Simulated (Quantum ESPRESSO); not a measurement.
## Collinear magnetic orders of CaFe2As2 with Quantum ESPRESSO

A self-consistent run ends on one state, which hangs on the start. Several orders of CaFe2As2 are started in Quantum ESPRESSO and their energies compared.

Main program and level: Quantum ESPRESSO 7.5; PBEsol; plane waves with GBRV 1.5 PBEsol potentials, no spin-orbit coupling.

**Measured values to reproduce.**

“Low energy spin dynamics in the antiferromagnetic phase of CaFe2As2” (2009, arxiv:0902.4492) quotes from earlier work for CaFe2As2, orthorhombic, antiferromagnetic (earlier neutron work quoted by the paper): moment (ordered moment per Fe) about 0.8 μB [Literature neutron value, given elsewhere in the paper as roughly 0.8; measured on …].

## 1. Starting point

It takes space group Fmmm (No. 69, orthorhombic). The conventional cell has a = 5.488 Å, b = 5.495 Å, c = 11.802 Å, α = 90.00°, β = 90.00°, γ = 90.00°. Nearest to Ca lie 8 As at 3.11 Å. Fe has 4 As at 2.45 Å nearest. As has 4 Fe at 2.45 Å and 1 As at 2.92 Å and 4 Ca at 3.11 Å nearest. Farther neighbours are not listed.

The cell comes from Materials Project 2023-11-01, a database of computed structures, and need not be the stable phase.

## 2. Start 1: ferro ++

The signs are those of the starting moments on the seeded atoms, the atoms that are given a moment.

pw.in reads:

```
&CONTROL
  calculation = 'scf'
  prefix = 'pwscf'
  outdir = './tmp'
  pseudo_dir = './pseudo'
  disk_io = 'nowf'
/
&SYSTEM
  ibrav = 0
  celldm(1) = 8
  nat = 5
  ntyp = 3
  ecutwfc = 40
  ecutrho = 280
  nbnd = 38
  occupations = 'smearing'
  smearing = 'fd'
  degauss = 0.00734986
  nspin = 2
  starting_magnetization(1) = 0
  starting_magnetization(2) = 0.175
  starting_magnetization(3) = 0
/
&ELECTRONS
  conv_thr = 1d-08
  electron_maxstep = 150
  mixing_beta = 0.3
/
ATOMIC_SPECIES
Ca     40.0780 ca_pbesol_v1.uspp.F.UPF
Fe     55.8450 fe_pbesol_v1.5.uspp.F.UPF
As     74.9216 as_pbesol_v1.uspp.F.UPF
CELL_PARAMETERS alat
   0.0000000000000    0.6490273196269    1.3939550397328
   0.6481762581285    0.0000000000000    1.3939550397328
   0.6481762581285    0.6490273196269    0.0000000000000
ATOMIC_POSITIONS crystal
Ca      0.5000000000    0.5000000000    0.5000000000
Fe      0.2500000000    0.2500000000    0.2500000000
Fe      0.7500000000    0.7500000000    0.7500000000
As      0.8762355000    0.8762355000    0.1237645000
As      0.1237645000    0.1237645000    0.8762355000
K_POINTS automatic
10 10 10 0 0 0
```

Started as:

```console
$ OMP_NUM_THREADS=1 mpirun -n 4 pw.x -nk 4 -in pw.in > pw.out
```

The log of the run:

```text
Program PWSCF v.7.5 starts

     Message from routine setup:
     using ibrav=0 with symmetry is DISCOURAGED, use correct ibrav instead

     K-points division:     npool     =       4
     Subspace diagonalization in iterative solution of the eigenvalue problem:

     G-vector sticks info
     --------------------
     sticks:   dense  smooth     PW     G-vecs:    dense   smooth      PW
     Sum        1913    1093    347                47515    20557    3637

     Using Slab Decomposition

     bravais-lattice index     =            0
     lattice parameter (alat)  =       8.0000  a.u.
     unit-cell volume          =     600.4887 (a.u.)^3
     number of atoms/cell      =            5
     number of atomic types    =            3
     number of electrons       =        52.00
     number of Kohn-Sham states=           38
     kinetic-energy cutoff     =      40.0000  Ry
     charge density cutoff     =     280.0000  Ry
     scf convergence threshold =      1.0E-08
     mixing beta               =       0.3000
     number of iterations used =            8  plain     mixing
     Exchange-correlation= SLA  PW   PSX  PSC
                           (   1   4  10   8   0   0   0)

     celldm(1)=   8.000000  celldm(2)=   0.000000  celldm(3)=   0.000000
     celldm(4)=   0.000000  celldm(5)=   0.000000  celldm(6)=   0.000000

     crystal axes: (cart. coord. in units of alat)
               a(1) = (   0.000000   0.649027   1.393955 )
               a(2) = (   0.648176   0.000000   1.393955 )
               a(3) = (   0.648176   0.649027   0.000000 )

     reciprocal axes: (cart. coord. in units 2 pi/alat)
               b(1) = ( -0.771395  0.770384  0.358692 )
               b(2) = (  0.771395 -0.770384  0.358692 )
               b(3) = (  0.771395  0.770384 -0.358692 )

     PseudoPot. # 1 for Ca read from file:
     ca_pbesol_v1.uspp.F.UPF
     Pseudo is Ultrasoft + core correction, Zval = 10.0
     Generated by new atomic code, or converted to UPF format
     Using radial grid of  845 points,  6 beta functions with:
                l(1) =   0
                l(2) =   0
                l(3) =   1
                l(4) =   1
                l(5) =   2
                l(6) =   2
     Q(r) pseudized with  8 coefficients,  rinner =    1.500   1.500   1.500
                                                       1.500   1.500

     PseudoPot. # 2 for Fe read from file:
     fe_pbesol_v1.5.uspp.F.UPF
     Pseudo is Ultrasoft + core correction, Zval = 16.0
     Generated by new atomic code, or converted to UPF format
     Using radial grid of  861 points,  6 beta functions with:
                l(1) =   0
                l(2) =   0
                l(3) =   1
                l(4) =   1
                l(5) =   2
                l(6) =   2
     Q(r) pseudized with  8 coefficients,  rinner =    1.000   1.000   1.000
                                                       1.000   1.000

     PseudoPot. # 3 for As read from file:
     as_pbesol_v1.uspp.F.UPF
     Pseudo is Ultrasoft + core correction, Zval =  5.0
     Generated by new atomic code, or converted to UPF format
     Using radial grid of  875 points,  6 beta functions with:
                l(1) =   0
                l(2) =   0
                l(3) =   1
                l(4) =   1
                l(5) =   2
                l(6) =   2
     Q(r) pseudized with  8 coefficients,  rinner =    1.300   1.300   1.300
                                                       1.300   1.300

     atomic species   valence    mass     pseudopotential
     Ca               10.00    40.07800     Ca( 1.00)
     Fe               16.00    55.84500     Fe( 1.00)
     As                5.00    74.92160     As( 1.00)

     Starting magnetic structure
     atomic species   magnetization
     Ca              0.000
     Fe              0.175
     As              0.000

      8 Sym. Ops., with inversion, found

   Cartesian axes

     site n.     atom                  positions (alat units)
         1        Ca     tau(   1) = (   0.6481763   0.6490273   1.3939550  )
         2        Fe     tau(   2) = (   0.3240881   0.3245137   0.6969775  )
         3        Fe     tau(   3) = (   0.9722644   0.9735410   2.0909326  )
         4        As     tau(   4) = (   0.6481763   0.6490273   2.4428658  )
         5        As     tau(   5) = (   0.6481763   0.6490273   0.3450443  )

     number of k points=   171  Fermi-Dirac smearing, width (Ry)=  0.0073

     Number of k-points >= 100: set verbosity='high' to print them.

     Dense  grid:    47515 G-vectors     FFT dimensions: (  72,  72,  40)

     Smooth grid:    20557 G-vectors     FFT dimensions: (  50,  50,  30)

     Check: negative core charge=   -0.000018
     Generating pointlists ...
     new r_m :   0.3029 (alat units)  2.4232 (a.u.) for type    1
     new r_m :   0.2385 (alat units)  1.9077 (a.u.) for type    2
     new r_m :   0.2385 (alat units)  1.9077 (a.u.) for type    3

     Initial potential from superposition of free atoms

     starting charge      49.9944, renormalised to      52.0000
     Starting wfcs are   44 randomized atomic wfcs

     Self-consistent Calculation

     iteration #  1     ecut=    40.00 Ry     beta= 0.30
     Davidson diagonalization with overlap
     ethr =  1.00E-02,  avg # of iterations =  3.1

     total energy              =    -655.20884454 Ry
     estimated scf accuracy    <       1.22026328 Ry

     total magnetization       =     4.02 Bohr mag/cell
     absolute magnetization    =     4.31 Bohr mag/cell

     iteration #  2     ecut=    40.00 Ry     beta= 0.30
     Davidson diagonalization with overlap
     ethr =  2.35E-03,  avg # of iterations =  2.1

     total energy              =    -655.20783902 Ry
     estimated scf accuracy    <       0.94659938 Ry

     total magnetization       =     5.23 Bohr mag/cell
     absolute magnetization    =     5.47 Bohr mag/cell

     iteration #  3     ecut=    40.00 Ry     beta= 0.30
     Davidson diagonalization with overlap
     ethr =  1.82E-03,  avg # of iterations =  2.0

     total energy              =    -655.32637222 Ry
     estimated scf accuracy    <       0.51479053 Ry

     total magnetization       =     3.99 Bohr mag/cell
     absolute magnetization    =     4.34 Bohr mag/cell

     [... further iterations left out ...]

     iteration # 11     ecut=    40.00 Ry     beta= 0.30
     Davidson diagonalization with overlap
     ethr =  3.26E-08,  avg # of iterations =  2.1

     total energy              =    -655.37467988 Ry
     estimated scf accuracy    <       0.00000317 Ry

     total magnetization       =     4.97 Bohr mag/cell
     absolute magnetization    =     5.33 Bohr mag/cell

     iteration # 12     ecut=    40.00 Ry     beta= 0.30
     Davidson diagonalization with overlap
     ethr =  6.10E-09,  avg # of iterations =  4.1

     total energy              =    -655.37468156 Ry
     estimated scf accuracy    <       0.00000027 Ry

     total magnetization       =     4.98 Bohr mag/cell
     absolute magnetization    =     5.33 Bohr mag/cell

     iteration # 13     ecut=    40.00 Ry     beta= 0.30
     Davidson diagonalization with overlap
     ethr =  5.25E-10,  avg # of iterations =  4.5

     total energy              =    -655.37468180 Ry
     estimated scf accuracy    <       0.00000004 Ry

     total magnetization       =     4.98 Bohr mag/cell
     absolute magnetization    =     5.34 Bohr mag/cell

     iteration # 14     ecut=    40.00 Ry     beta= 0.30
     Davidson diagonalization with overlap
     ethr =  8.58E-11,  avg # of iterations =  2.6

     Magnetic moment per site  (integrated on atomic sphere of radius R)
     atom   1 (R=0.303)  charge=  8.4955  magn=  0.0384
     atom   2 (R=0.238)  charge= 14.2947  magn=  2.4156
     atom   3 (R=0.238)  charge= 14.2947  magn=  2.4156
     atom   4 (R=0.238)  charge=  2.7264  magn= -0.0214
     atom   5 (R=0.238)  charge=  2.7264  magn= -0.0214

     End of self-consistent calculation

     Number of k-points >= 100: set verbosity='high' to print the bands.

     the Fermi energy is    10.9388 ev

!    total energy              =    -655.37468183 Ry
     estimated scf accuracy    <          7.1E-09 Ry
     smearing contrib. (-TS)   =      -0.00962279 Ry
     internal energy E=F+TS    =    -655.36505904 Ry

     The total energy is F=E-TS. E is the sum of the following terms:
     one-electron contribution =    -439.66889703 Ry
     hartree contribution      =     239.58344381 Ry
     xc contribution           =    -132.38075410 Ry
     ewald contribution        =    -322.89885172 Ry

     total magnetization       =     4.98 Bohr mag/cell
     absolute magnetization    =     5.34 Bohr mag/cell

     convergence has been achieved in  14 iterations

=------------------------------------------------------------------------------=
   JOB DONE.
=------------------------------------------------------------------------------=
```

It took 4.6 min on 4 MPI ranks of Intel Xeon at 2.70GHz, shared host; peak memory 1.1 GiB.

Spin moment in the atom's sphere by atom:

| atom | spin moment in the atom's sphere (μB) |
| --- | --- |
| Ca1 | 0.04 |
| Fe2 | 2.42 |
| Fe3 | 2.42 |
| As4 | -0.02 |
| As5 | -0.02 |

Numbers from this step:

```
smearing term TS       : 0.1309 eV
magnetization          : 4.98 μB
absolute magnetization : 5.338 μB
final state            : ferromagnetic
```

## 3. Start 2: antiferro +−

pw.in: that of step 2 with these lines changed.

```diff
@@ -11,6 +11,6 @@
   nat = 5
-  ntyp = 3
+  ntyp = 4
   ecutwfc = 40
   ecutrho = 280
-  nbnd = 38
+  nbnd = 36
   occupations = 'smearing'
@@ -21,3 +21,4 @@
   starting_magnetization(2) = 0.175
-  starting_magnetization(3) = 0
+  starting_magnetization(3) = -0.175
+  starting_magnetization(4) = 0
 /
@@ -30,3 +31,4 @@
 Ca     40.0780 ca_pbesol_v1.uspp.F.UPF
-Fe     55.8450 fe_pbesol_v1.5.uspp.F.UPF
+Fe1    55.8450 fe_pbesol_v1.5.uspp.F.UPF
+Fe2    55.8450 fe_pbesol_v1.5.uspp.F.UPF
 As     74.9216 as_pbesol_v1.uspp.F.UPF
@@ -38,4 +40,4 @@
 Ca      0.5000000000    0.5000000000    0.5000000000
-Fe      0.2500000000    0.2500000000    0.2500000000
-Fe      0.7500000000    0.7500000000    0.7500000000
+Fe1     0.2500000000    0.2500000000    0.2500000000
+Fe2     0.7500000000    0.7500000000    0.7500000000
 As      0.8762355000    0.8762355000    0.1237645000
```

The log of the run:

```text
[banner, memory and clock lines left out]
Program PWSCF v.7.5 starts

     Message from routine setup:
     using ibrav=0 with symmetry is DISCOURAGED, use correct ibrav instead

     bravais-lattice index     =            0
     lattice parameter (alat)  =       8.0000  a.u.
     unit-cell volume          =     600.4887 (a.u.)^3
     number of atoms/cell      =            5
     number of atomic types    =            4
     number of electrons       =        52.00
     number of Kohn-Sham states=           36
     kinetic-energy cutoff     =      40.0000  Ry
     charge density cutoff     =     280.0000  Ry
     scf convergence threshold =      1.0E-08
     mixing beta               =       0.3000
     number of iterations used =            8  plain     mixing
     Exchange-correlation= SLA  PW   PSX  PSC
                           (   1   4  10   8   0   0   0)

     celldm(1)=   8.000000  celldm(2)=   0.000000  celldm(3)=   0.000000
     celldm(4)=   0.000000  celldm(5)=   0.000000  celldm(6)=   0.000000

     crystal axes: (cart. coord. in units of alat)
               a(1) = (   0.000000   0.649027   1.393955 )
               a(2) = (   0.648176   0.000000   1.393955 )
               a(3) = (   0.648176   0.649027   0.000000 )

     reciprocal axes: (cart. coord. in units 2 pi/alat)
               b(1) = ( -0.771395  0.770384  0.358692 )
               b(2) = (  0.771395 -0.770384  0.358692 )
               b(3) = (  0.771395  0.770384 -0.358692 )

     PseudoPot. # 1 for Ca read from file:
     ca_pbesol_v1.uspp.F.UPF
     Pseudo is Ultrasoft + core correction, Zval = 10.0

     PseudoPot. # 2 for Fe read from file:
     fe_pbesol_v1.5.uspp.F.UPF
     Pseudo is Ultrasoft + core correction, Zval = 16.0

     PseudoPot. # 3 for Fe read from file:
     fe_pbesol_v1.5.uspp.F.UPF
     Pseudo is Ultrasoft + core correction, Zval = 16.0

     PseudoPot. # 4 for As read from file:
     as_pbesol_v1.uspp.F.UPF
     Pseudo is Ultrasoft + core correction, Zval =  5.0

     atomic species   valence    mass     pseudopotential
     Ca               10.00    40.07800     Ca( 1.00)
     Fe1              16.00    55.84500     Fe( 1.00)
     Fe2              16.00    55.84500     Fe( 1.00)
     As                5.00    74.92160     As( 1.00)

     Starting magnetic structure
     atomic species   magnetization
     Ca              0.000
     Fe1             0.175
     Fe2            -0.175
     As              0.000

      4 Sym. Ops. (no inversion) found

   Cartesian axes

     site n.     atom                  positions (alat units)
         1        Ca     tau(   1) = (   0.6481763   0.6490273   1.3939550  )
         2        Fe1    tau(   2) = (   0.3240881   0.3245137   0.6969775  )
         3        Fe2    tau(   3) = (   0.9722644   0.9735410   2.0909326  )
         4        As     tau(   4) = (   0.6481763   0.6490273   2.4428658  )
         5        As     tau(   5) = (   0.6481763   0.6490273   0.3450443  )

     number of k points=   171  Fermi-Dirac smearing, width (Ry)=  0.0073

     Number of k-points >= 100: set verbosity='high' to print them.

     Dense  grid:    47515 G-vectors     FFT dimensions: (  72,  72,  40)

     Smooth grid:    20557 G-vectors     FFT dimensions: (  50,  50,  30)

     Check: negative core charge=   -0.000018
     Generating pointlists ...
     new r_m :   0.3029 (alat units)  2.4232 (a.u.) for type    1
     new r_m :   0.2385 (alat units)  1.9077 (a.u.) for type    2
     new r_m :   0.2385 (alat units)  1.9077 (a.u.) for type    3
     new r_m :   0.2385 (alat units)  1.9077 (a.u.) for type    4

     Initial potential from superposition of free atoms

     starting charge      49.9944, renormalised to      52.0000
     Starting wfcs are   44 randomized atomic wfcs

     Self-consistent Calculation

     iteration #  1     ecut=    40.00 Ry     beta= 0.30
     Davidson diagonalization with overlap
     ethr =  1.00E-02,  avg # of iterations =  2.8

     total energy              =    -655.19988211 Ry
     estimated scf accuracy    <       1.28798514 Ry

     total magnetization       =    -0.00 Bohr mag/cell
     absolute magnetization    =     4.16 Bohr mag/cell

     iteration #  2     ecut=    40.00 Ry     beta= 0.30
     Davidson diagonalization with overlap
     ethr =  2.48E-03,  avg # of iterations =  2.1

     total energy              =    -655.17159473 Ry
     estimated scf accuracy    <       1.20082931 Ry

     total magnetization       =    -0.00 Bohr mag/cell
     absolute magnetization    =     5.30 Bohr mag/cell

     [... further iterations left out ...]

     iteration # 14     ecut=    40.00 Ry     beta= 0.30
     Davidson diagonalization with overlap
     ethr =  1.45E-10,  avg # of iterations =  5.0

     total energy              =    -655.36943992 Ry
     estimated scf accuracy    <       0.00000002 Ry

     total magnetization       =     0.00 Bohr mag/cell
     absolute magnetization    =     4.60 Bohr mag/cell

     iteration # 15     ecut=    40.00 Ry     beta= 0.30
     Davidson diagonalization with overlap
     ethr =  3.50E-11,  avg # of iterations =  2.1

     Magnetic moment per site  (integrated on atomic sphere of radius R)
     atom   1 (R=0.303)  charge=  8.4836  magn=  0.0000
     atom   2 (R=0.238)  charge= 14.3113  magn=  2.0819
     atom   3 (R=0.238)  charge= 14.3114  magn= -2.0817
     atom   4 (R=0.238)  charge=  2.7275  magn= -0.0000
     atom   5 (R=0.238)  charge=  2.7275  magn=  0.0000

     End of self-consistent calculation

     Number of k-points >= 100: set verbosity='high' to print the bands.

     the Fermi energy is    11.0321 ev

!    total energy              =    -655.36943994 Ry
     estimated scf accuracy    <          7.0E-09 Ry
     smearing contrib. (-TS)   =      -0.01439199 Ry
     internal energy E=F+TS    =    -655.35504795 Ry

     The total energy is F=E-TS. E is the sum of the following terms:
     one-electron contribution =    -440.05730072 Ry
     hartree contribution      =     239.91995537 Ry
     xc contribution           =    -132.31885088 Ry
     ewald contribution        =    -322.89885172 Ry

     total magnetization       =     0.00 Bohr mag/cell
     absolute magnetization    =     4.60 Bohr mag/cell

     convergence has been achieved in  15 iterations
```

The job ended after 5 min (4 MPI ranks; peak memory 1.1 GiB; 20 min of CPU time).

Spin moment in the atom's sphere by atom:

| atom | spin moment in the atom's sphere (μB) |
| --- | --- |
| Ca1 | 0.00 |
| Fe2 | 2.08 |
| Fe3 | -2.08 |
| As4 | 0.00 |
| As5 | 0.00 |

This step gave:

```
smearing term TS       : 0.1958 eV
magnetization          : 0 μB
absolute magnetization : 4.604 μB
final state            : antiferromagnetic
```

(Part 1 of 2 ends here.)

[Logs and program files are shortened in this print: banners, set-up blocks, solver, clock and traceback lines can be left out without a mark of their own.]

[Logs are printed without paths, hosts, clocks, repeated set-up lines and the standing remarks that a program may print on its own settings, such as how far it seeks lower states.]

[Hosts, paths, dates, database ids (printed as entryN), source tags and the programs' standing remarks are cut or masked in the printed files.]

[Where a cell is said to come from a database of computed structures, the database is the Materials Project.]
